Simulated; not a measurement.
**Na3BrO (Pm-3m): Br_O, q = 0**

One charge state (0) of a antisite in Na3BrO (Pm-3m), run in a cell of 60 host atoms with 1 O taken out and 1 Br put in.

Method: plane-wave PAW DFT, PBEsol; relaxation and single points of a defect supercell.

## Step 1: The structure

The cell holds 60 atoms: 36 Na, 13 Br and 11 O. Its edges and angles: a = 10.156 Å, b = 12.847 Å, c = 9.084 Å, α = 90.0°, β = 90.0°, γ = 108.4°. It derives from Na3BrO (space group Pm-3m). Nearest the centre at fractional (0.667, 0.417, 0.750): Br30 at 0.00 Å, Na18 at 2.27 Å, Na9 at 2.27 Å, Na24 at 2.27 Å, Na51 at 2.27 Å, Na20 at 2.27 Å, Na47 at 2.27 Å, Br55 at 3.93 Å.

Known beforehand: the electronic dielectric constant, 3.26, and the static one, 9.40, from a response run on this crystal (DFPT, PBEsol) at that run's own cell.

The cell's shortest repeat is 9.1 Å.

The run is spin-polarised, with the moment locked to 1 μB.

## Step 2: Relaxing the atoms, PBEsol

Random displacements of about 0.05 Å break the site symmetry at the start, so that the relaxation can reach a distorted minimum if there is one. Forces are taken at one point at (¼, ¼, ¼). The electron count is odd, so at least one spin is unpaired; this run locks the moment at 1 μB.

q0_M1.relax/input.yaml

```yaml
crystal:
  lattice:
    - [9.08406599, 4.54203299, 0.0]
    - [-9.08406599, 9.08406599, 0.0]
    - [0.0, 0.0, 9.08406599]
  atoms:
    - { symbol: Na, position: [0.16666667, 0.16666667, 0.25] }
    - { symbol: Na, position: [0.5, 0.0, 0.25] }
    - { symbol: Na, position: [0.83333333, 0.33333333, 0.25] }
    - { symbol: Na, position: [0.16666667, 0.41666667, 0.25] }
    - { symbol: Na, position: [0.5, 0.25, 0.25] }
    - { symbol: Na, position: [0.83333333, 0.08333333, 0.25] }
    - { symbol: Na, position: [0.0, 0.25, 0.0] }
    - { symbol: Na, position: [0.33333333, 0.08333333, 0.0] }
    - { symbol: Na, position: [0.66666667, 0.41666667, 0.0] }
    - { symbol: Br, position: [0.0, 0.0, 0.0] }
    - { symbol: Br, position: [0.33333333, 0.33333333, 0.0] }
    - { symbol: Br, position: [0.66666667, 0.16666667, 0.0] }
    - { symbol: O, position: [0.0, 0.25, 0.25] }
    - { symbol: O, position: [0.33333333, 0.08333333, 0.25] }
    - { symbol: O, position: [0.66666667, 0.41666667, 0.25] }
    - { symbol: Na, position: [0.16666667, 0.16666667, 0.75] }
    - { symbol: Na, position: [0.5, 0.0, 0.75] }
    - { symbol: Na, position: [0.83333333, 0.33333333, 0.75] }
    - { symbol: Na, position: [0.16666667, 0.41666667, 0.75] }
    - { symbol: Na, position: [0.5, 0.25, 0.75] }
    - { symbol: Na, position: [0.83333333, 0.08333333, 0.75] }
    - { symbol: Na, position: [0.0, 0.25, 0.5] }
    - { symbol: Na, position: [0.33333333, 0.08333333, 0.5] }
    - { symbol: Na, position: [0.66666667, 0.41666667, 0.5] }
    - { symbol: Br, position: [0.0, 0.0, 0.5] }
    - { symbol: Br, position: [0.33333333, 0.33333333, 0.5] }
    - { symbol: Br, position: [0.66666667, 0.16666667, 0.5] }
    - { symbol: O, position: [0.0, 0.25, 0.75] }
    - { symbol: O, position: [0.33333333, 0.08333333, 0.75] }
    - { symbol: Br, position: [0.66666667, 0.41666667, 0.75] }
    - { symbol: Na, position: [0.16666667, 0.66666667, 0.25] }
    - { symbol: Na, position: [0.5, 0.5, 0.25] }
    - { symbol: Na, position: [0.83333333, 0.83333333, 0.25] }
    - { symbol: Na, position: [0.16666667, 0.91666667, 0.25] }
    - { symbol: Na, position: [0.5, 0.75, 0.25] }
    - { symbol: Na, position: [0.83333333, 0.58333333, 0.25] }
    - { symbol: Na, position: [0.0, 0.75, 0.0] }
    - { symbol: Na, position: [0.33333333, 0.58333333, 0.0] }
    - { symbol: Na, position: [0.66666667, 0.91666667, 0.0] }
    - { symbol: Br, position: [0.0, 0.5, 0.0] }
    - { symbol: Br, position: [0.33333333, 0.83333333, 0.0] }
    - { symbol: Br, position: [0.66666667, 0.66666667, 0.0] }
    - { symbol: O, position: [0.0, 0.75, 0.25] }
    - { symbol: O, position: [0.33333333, 0.58333333, 0.25] }
    - { symbol: O, position: [0.66666667, 0.91666667, 0.25] }
    - { symbol: Na, position: [0.16666667, 0.66666667, 0.75] }
    - { symbol: Na, position: [0.5, 0.5, 0.75] }
    - { symbol: Na, position: [0.83333333, 0.83333333, 0.75] }
    - { symbol: Na, position: [0.16666667, 0.91666667, 0.75] }
    - { symbol: Na, position: [0.5, 0.75, 0.75] }
    - { symbol: Na, position: [0.83333333, 0.58333333, 0.75] }
    - { symbol: Na, position: [0.0, 0.75, 0.5] }
    - { symbol: Na, position: [0.33333333, 0.58333333, 0.5] }
    - { symbol: Na, position: [0.66666667, 0.91666667, 0.5] }
    - { symbol: Br, position: [0.0, 0.5, 0.5] }
    - { symbol: Br, position: [0.33333333, 0.83333333, 0.5] }
    - { symbol: Br, position: [0.66666667, 0.66666667, 0.5] }
    - { symbol: O, position: [0.0, 0.75, 0.75] }
    - { symbol: O, position: [0.33333333, 0.58333333, 0.75] }
    - { symbol: O, position: [0.66666667, 0.91666667, 0.75] }
  host:
    repeats: [1, 2, 2]
    atoms:
      - { symbol: Na, position: [0.16666667, 0.33333333, 0.5] }
      - { symbol: Na, position: [0.5, 0.0, 0.5] }
      # ... 13 more atoms of the perfect host
basis:
  ecutwfc: 420
  xc_grid: 2
hamiltonian:
  xc: pbesol
kpoints:
  mp_grid: { grid: [1, 1, 1], shift: [0.25, 0.25, 0.25] }
magnetization:
  spin_polarized: true
  initial_magnetization: 1
  spin_locking: { lock_magnetization: hard }
scf:
  occupations: { method: fixed }
  max_iter: 60
output:
  forces: true
  charged_corrections:
    epsilon: 3.26
    static_epsilon: 9.4
    defect_position: [0.666667, 0.416667, 0.75]
relax:
  f_tol: 0.02
  max_steps: 80
  random_displacement: { amplitude: 0.05, seed: 341 }
checkpoint:
  write: "../q0_M1.relax.run"
  compress: false
  write_wavefunctions: true
  write_every: 100000
```

Launch:

```bash
dft run input.yaml --threads 4 --pin off --max-ram 7536MiB --backend cpu --events-out ev --progress --plain --runs-dir out
```

Numbers of over 12 decimals in the logs are rounded to 6 here.

What it wrote:

```text
[... repeated set-up lines and file paths are left out, and long positions are rounded to six places ...]
Engine: dft, aarch64-unknown-linux-gnu
Pseudopotentials: kind: paw
Pseudopotential: Na, paw, valence charge 9, recommended cutoff 420 eV (normal), Na.paw
Pseudopotential: Br, paw, valence charge 7, recommended cutoff 420 eV (normal), Br.paw
Pseudopotential: O, paw, valence charge 6, recommended cutoff 420 eV (normal), O.paw
Functional definition: PBEsol
  exchange = pbesol_x
  correlation = pbesol_c
Crystal: 60 atoms, lattice volume = 1124.429 Å³
Basis set: ecut = 420 eV, 22007 PW (Γ), exchange–correlation on 144×180×128 points (8 copies of the dense FFT grid, shifted against one another)
Bands: 301, of which v1, the nominal top of the filled ones, is band 241 counted from 1 (240 counted from 0)
Symmetry: 1 space group operations
k-points: 1
Non-local potential: Na, projectors of the file, l = 0: 3, l = 1: 2, l = 2: 1
Non-local potential: Br, projectors of the file, l = 0: 2, l = 1: 2, l = 2: 2
Non-local potential: O, projectors of the file, l = 0: 2, l = 1: 2, l = 2: 1
PAW form: soft (Blöchl's): semilocal exchange-correlation on the pseudo side does not see the compensation charge
PAW frozen core: Na, regenerated for the run's functional, and the local potential with it (the file was generated under x = pbe(κ = 0.804, μ = 0.219515), c = pbe(β = 0.066725))
PAW frozen core: Br, regenerated for the run's functional, and the local potential with it (the file was generated under x = pbe(κ = 0.804, μ = 0.219515), c = pbe(β = 0.066725))
PAW frozen core: O, regenerated for the run's functional, and the local potential with it (the file was generated under x = pbe(κ = 0.804, μ = 0.219515), c = pbe(β = 0.066725))
PAW one-centre angular grid: Na, 110 points (default); XC on 64 Gauss nodes
PAW one-centre angular grid: Br, 110 points (default); XC on 64 Gauss nodes
PAW one-centre angular grid: O, 110 points (default); XC on 64 Gauss nodes
Initial density: superposition of atomic densities (chi_scale 0.1, normalization cell, long waves kept (reshape's long-wave potential 0.13 eV rms))
Starting moments: Σ|m| = 1 μB on 60 of 60 sites
Initial wavefunctions: pseudopotential atomic-orbital guess
Functional: x = pbesol(κ = 0.804, μ = 0.123457), c = pbesol(β = 0.046)
SCF iter   1: F=—  HF=-94951.946987 eV  |F-HF|=—  |Δ(HF+E_count)|=         —  Δρ=3.67e-2 (↑3.46e-2 ↓3.67e-2)  dr2=6.48e1  dr2_m=1.75e-2  M=1.000 μB ∫|m|=1.000 μB  β_m=0.30  ethr=3.10e-3  ⟨swp⟩=5.0  Hψ=1976  notcnv=0  defer=116
preconditioner: auto → Resta (q_TF=auto, 2.368 Å⁻¹)  ε∞=4.1  [insulator: Δε(μ)=0.599 eV  Ē_g=7.583 eV  n_scr=252 (ndim 8)  ℏωp=13.3 eV  f_vac=0.000  ε∞_Penn≈4.1]
spin=Collinear: Resta preconditioning applied to the charge; magnetization (m = ρ↑ − ρ↓) channel mixes plain (no charge-response kernel on spin).
SCF iter   2: F=—  HF=-94935.953240 eV  |F-HF|=—  |Δ(HF+E_count)|=    1.60e1  Δρ=2.20e-2 (↑2.05e-2 ↓2.20e-2)  dr2=2.89e1  dr2_m=9.06e-3  M=1.000 μB ∫|m|=1.001 μB  β_m=0.54  ethr=3.10e-3  ⟨swp⟩=2.5  Hψ=1083  notcnv=0  defer=112
SCF iter   3: F=—  HF=-94924.222164 eV  |F-HF|=—  |Δ(HF+E_count)|=    1.17e1  Δρ=6.94e-3 (↑6.89e-3 ↓6.94e-3)  dr2=2.77e0  dr2_m=5.83e-4  M=1.000 μB ∫|m|=1.015 μB  β_m=0.65  ethr=3.10e-3  ⟨swp⟩=3.0  Hψ=915  notcnv=0  defer=116
SCF iter   4: F=—  HF=-94923.377674 eV  |F-HF|=—  |Δ(HF+E_count)|=   8.44e-1  Δρ=4.53e-3 (↑4.42e-3 ↓4.53e-3)  dr2=1.31e0  dr2_m=7.92e-5  M=1.000 μB ∫|m|=1.027 μB  β_m=0.62  ethr=5.77e-4  ⟨swp⟩=2.0  Hψ=844  notcnv=0  defer=116
SCF iter   5: F=—  HF=-94923.102748 eV  |F-HF|=—  |Δ(HF+E_count)|=   2.75e-1  Δρ=1.13e-3 (↑1.10e-3 ↓1.13e-3)  dr2=5.61e-2  dr2_m=4.26e-5  M=1.000 μB ∫|m|=1.037 μB  β_m=0.81  ethr=2.73e-4  ⟨swp⟩=2.5  Hψ=670  notcnv=0  defer=117
SCF iter   6: F=—  HF=-94923.121050 eV  |F-HF|=—  |Δ(HF+E_count)|=   1.83e-2  Δρ=3.68e-4 (↑3.66e-4 ↓3.68e-4)  dr2=6.14e-3  dr2_m=1.21e-6  M=1.000 μB ∫|m|=1.037 μB  β_m=0.84  ethr=1.17e-5  ⟨swp⟩=3.0  Hψ=821  notcnv=0  defer=117
SCF iter   7: F=—  HF=-94923.123474 eV  |F-HF|=—  |Δ(HF+E_count)|=   2.42e-3  Δρ=3.44e-4 (↑3.42e-4 ↓3.44e-4)  dr2=4.84e-3  dr2_m=2.24e-7  M=1.000 μB ∫|m|=1.037 μB  β_m=0.66  ethr=1.28e-6  ⟨swp⟩=3.0  Hψ=663  notcnv=0  defer=117
SCF iter   8: F=—  HF=-94923.122724 eV  |F-HF|=—  |Δ(HF+E_count)|=   7.50e-4  Δρ=6.55e-5 (↑6.35e-5 ↓6.55e-5)  dr2=1.74e-4  dr2_m=1.52e-7  M=1.000 μB ∫|m|=1.037 μB  β_m=0.70  ethr=1.01e-6  ⟨swp⟩=2.0  Hψ=661  notcnv=0  defer=117
SCF iter   9: F=—  HF=-94923.122817 eV  |F-HF|=—  |Δ(HF+E_count)|=   9.35e-5  Δρ=1.67e-5 (↑1.64e-5 ↓1.67e-5)  dr2=1.17e-5  dr2_m=2.32e-8  M=1.000 μB ∫|m|=1.037 μB  β_m=0.85  ethr=3.62e-8  ⟨swp⟩=3.0  Hψ=682  notcnv=0  defer=117
SCF iter  10: F=-94923.122831 eV  HF=-94923.122834 eV  |F-HF|=3.50e-6  |Δ(HF+E_count)|=   1.73e-5  Δρ=1.04e-5 (↑1.04e-5 ↓1.04e-5)  dr2=4.43e-6  dr2_m=1.00e-9  M=1.000 μB ∫|m|=1.037 μB  ethr=2.08e-9  ⟨swp⟩=4.0  Hψ=1350  notcnv=0
SCF 1 converged in 10 iterations: F = -94923.122831 eV  dr2 = 4.43e-6
  greatest PAW one-centre occupation: 0.999 electrons in one spin orbital (limit 2), on the Na atom at site 17 (counted from 0), in its partial waves of l = 0
relax step   1: F+E_penalty+E_count = -94923.12283090 eV  Δ(F+E_penalty+E_count) = +0.000e0 eV  max|allowed force component| = 4.415e0 eV/Å  Δτ_max = 0.0000 Å  (10 SCF iters, dr2 threshold 1.00e-5 eV, accepted)
[... the SCF cycles and remarks between the steps are left out from here to the last step ...]
relax step   2: F+E_penalty+E_count = -94925.95797091 eV  Δ(F+E_penalty+E_count) = -2.835e0 eV  max|allowed force component| = 1.616e0 eV/Å  Δτ_max = 0.1973 Å  (7 SCF iters, dr2 threshold 1.00e-4 eV, accepted)
relax step   3: F+E_penalty+E_count = -94926.58682277 eV  Δ(F+E_penalty+E_count) = -6.289e-1 eV  max|allowed force component| = 1.628e-1 eV/Å  Δτ_max = 0.2000 Å  (7 SCF iters, dr2 threshold 1.00e-4 eV, accepted)
relax step   4: F+E_penalty+E_count = -94926.61394420 eV  Δ(F+E_penalty+E_count) = -2.712e-2 eV  max|allowed force component| = 1.809e-2 eV/Å  Δτ_max = 0.0530 Å  (7 SCF iters, dr2 threshold 1.66e-6 eV, accepted)
iter 1 solved again at ethr=8.19e-11 eV; its pass at ethr=3.10e-3 eV (dr2=3.94e-7 eV) is discarded
SCF iter   1: F=—  HF=-94926.613944 eV  |F-HF|=—  |Δ(HF+E_count)|=         —  Δρ=3.12e-6 (↑3.12e-6 ↓3.09e-6)  dr2=3.93e-7  dr2_m=9.61e-10  M=1.000 μB ∫|m|=1.035 μB  β_m=0.30  ethr=8.19e-11  ⟨swp⟩=1.0  Hψ=1468  notcnv=0  defer=110
SCF iter   2: F=—  HF=-94926.613944 eV  |F-HF|=—  |Δ(HF+E_count)|=   7.36e-8  Δρ=2.04e-6 (↑1.98e-6 ↓2.04e-6)  dr2=1.84e-7  dr2_m=5.30e-10  M=1.000 μB ∫|m|=1.035 μB  β_m=0.50  ethr=8.17e-11  ⟨swp⟩=2.0  Hψ=659  notcnv=0  defer=110
SCF iter   3: F=-94926.613944 eV  HF=-94926.613944 eV  |F-HF|=1.87e-8  |Δ(HF+E_count)|=   1.26e-7  Δρ=1.12e-6 (↑1.12e-6 ↓1.08e-6)  dr2=6.80e-8  dr2_m=9.03e-11  M=1.000 μB ∫|m|=1.035 μB  ethr=2.08e-11  ⟨swp⟩=3.0  Hψ=1486  notcnv=0
SCF 5 converged in 3 iterations: F = -94926.613944 eV  dr2 = 6.80e-8
relax step   5: F+E_penalty+E_count = -94926.61394431 eV  Δ(F+E_penalty+E_count) = -1.104e-7 eV  max|allowed force component| = 1.805e-2 eV/Å  Δτ_max = 0.0000 Å  (3 SCF iters, accepted)
NSCF: frozen V_eff on 1 k-points
the band table was solved once a step of the walk had ended and its energy, with any forces and stress, was formed, with the checks that follow a solve (2585 applications of the Hamiltonian). They found nothing against the state; [...]
SCF converged after 3 iterations
Magnetization: 1.0000 μB (241.0000 up, 240.0000 down)
Absolute magnetization: 1.0396 μB (∫|ρ↑−ρ↓|, with the PAW one-centre terms)
Spin contamination: 0.0005 ħ² per cell (⟨S²⟩ above its minimum at these occupations)
Per-site moments (μB) at R_I (Å): [(0.00249792, 0.930633), (0.00226873, 0.930989), (0.00291149, 0.933887), [... 57 left out ...]
Free energy (F): -94926.613944 eV
Harris-Foulkes:  -94926.613944 eV  (|F-HF|=1.87e-8)
Internal energy: -94926.613944 eV  (E = F + TS)
E sigma→0 (E₀):  -94926.613944 eV
Fermi energy:    6.439948 (↑ 6.439948, ↓ 3.663459) eV
--- Per-component energies (eV) ---
  E_band       = -7519.502094
  E_kinetic    = 8038.813792
  E_local      = -53899.374841  (includes V_loc(G=0)·N_el)
  E_nonlocal   = 5633.385211
  E_hartree    = 19424.331130
  E_xc         = -5614.982435
  E_vxc        = -4207.564277  (∫ρ·V_xc dr)
  E_paw        = -39429.203759  (= ΣΔE_a)
  E_vpaw       = -1933.451648  (= ΣTr[D̂ρ^β])
  E_aug_tail   = 0.025604  (compensation charges beyond the density's cutoff)
  E_ewald      = -29083.165305
  E_core_change = 3.556657  (= ΣΔE_core)
  E_smearing   = -0.000000  (= −TS)
  E_closure    = 0.000000  (closes the sum)
  Σ components = -94926.613944   (vs F -94926.613944, Δ=0.00e0)
--- Forces (eV/Å), atoms counted from 1 ---
  atom   1  Na    -0.00148872    -0.00465620     0.00217245
  atom   2  Na     0.00430048    -0.00313875     0.00210254
  [... 6 atoms left out ...]
  atom   9  Na    -0.00041261     0.00661230    -0.01296024
  [... 8 atoms left out ...]
  atom  18  Na     0.00796613     0.00171341     0.00149520
  [... 1 atom left out ...]
  atom  20  Na    -0.00026305    -0.00021421    -0.00018115
  [... 3 atoms left out ...]
  atom  24  Na     0.00694862    -0.00807035     0.01804983
  [... 5 atoms left out ...]
  atom  30  Br     0.00290758    -0.00077884    -0.00242369
  [... 9 atoms left out ...]
  atom  40  Br     0.00407987     0.00291929     0.00039730
  [... 1 atom left out ...]
  atom  42  Br    -0.00519361     0.00406002     0.00326328
  [... 4 atoms left out ...]
  atom  47  Na    -0.01017633    -0.00116946    -0.00677694
  [... 3 atoms left out ...]
  atom  51  Na     0.00678543     0.00314313    -0.00498664
  [... 3 atoms left out ...]
  atom  55  Br     0.00531838     0.00300252    -0.00288431
  [... 5 atoms left out ...]
  max |Σ_I F_I| component: 1.77e-4 eV/Å
--- Band table (eV) ---
  k-point 0 ↑: bands = ["-46.7829", "-46.7788", "-46.7207", "-46.7199", [... 293 left out ...] "11.2963", "11.3358", "11.3794", "11.3852"]
  k-point 0 ↓: bands = ["-46.7803", "-46.7762", "-46.7179", "-46.7171", [... 293 left out ...] "11.3630", "11.3921", "11.4346", "11.4538"]
--- Relaxed structure (5 steps of the walk, 5 accepted, 0 SCFs on fresh bases) ---
  F+E_penalty+E_count = -94926.61394431 eV   max|allowed force component| = 1.805e-2 eV/Å
  atoms:
    - { symbol: Na, position: [0.170356, 0.165503, 0.251124] }
    - { symbol: Na, position: [0.501243, -0.000967, 0.250779] }
    [... 6 atoms left out ...]
    - { symbol: Na, position: [0.667520, 0.420216, 0.027411] }
    [... 8 atoms left out ...]
    - { symbol: Na, position: [0.856872, 0.318257, 0.751821] }
    [... 1 atom left out ...]
    - { symbol: Na, position: [0.479974, 0.225561, 0.753619] }
    [... 3 atoms left out ...]
    - { symbol: Na, position: [0.666019, 0.414041, 0.474305] }
    [... 5 atoms left out ...]
    - { symbol: Br, position: [0.667223, 0.416443, 0.750874] }
    [... 9 atoms left out ...]
    - { symbol: Br, position: [-0.008111, 0.498591, -0.004956] }
    [... 1 atom left out ...]
    - { symbol: Br, position: [0.665119, 0.662439, -0.005320] }
    [... 4 atoms left out ...]
    - { symbol: Na, position: [0.478396, 0.515713, 0.750331] }
    [... 3 atoms left out ...]
    - { symbol: Na, position: [0.852783, 0.608241, 0.749549] }
    [... 3 atoms left out ...]
    - { symbol: Br, position: [-0.007871, 0.498104, 0.506833] }
    [... 5 atoms left out ...]
```

Wall time 2.5 min (4 threads of Arm Neoverse V1, shared host); peak memory 3.5 GiB; 9.7 min of CPU time.

Step by step:

```tsv
step	energy less that of the first step (eV)	largest force component (eV/Å)
1	0.0000	4.4151
2	-2.8351	1.6156
3	-3.4640	0.1628
4	-3.4911	0.0181
5	-3.4911	0.0181
```

The atoms that moved most (Å, from the sites as typed, ahead of the random displacement, the mean shift of all atoms taken out):

```tsv
atom	dx	dy	dz	length
Na18	0.346	-0.032	0.007	0.347
Na47	-0.344	0.043	-0.006	0.347
Na51	-0.055	0.313	-0.013	0.318
Na20	0.035	-0.314	0.024	0.317
Na24	0.013	-0.028	-0.243	0.245
Na9	-0.030	0.035	0.240	0.244
O28	0.182	-0.003	0.000	0.182
O59	-0.180	0.002	0.001	0.180
```

The largest force component ends at 0.0181 eV/Å, within the tolerance of 0.02 eV/Å. The energy fell by 3.49 eV, counted from the randomly displaced start.

Neighbours of Br30 at the end:

```tsv
atom	distance (Å)
Na9	2.513
Na24	2.513
Na20	2.585
Na51	2.586
Na18	2.615
Na47	2.617
Br26	3.834
Br40	3.835
Br55	3.836
Br11	3.838
Br27	3.861
Br12	3.862
Br57	3.864
Br42	3.865
```

(Part 1 of 2 ends here.)

[Logs are printed without paths, hosts, clocks, repeated set-up lines and the standing remarks that a program may print on its own settings, such as how far it seeks lower states.]

[Hosts, paths, dates, database ids (printed as entryN), source tags and the programs' standing remarks are cut or masked in the printed files.]

[A defect's name tells the site on which it was built; relaxed atoms can leave that site.]

[For some hosts the program warned that the k-mesh of the response run may be too coarse for force constants and the static dielectric constant; such warnings are not shown here.]
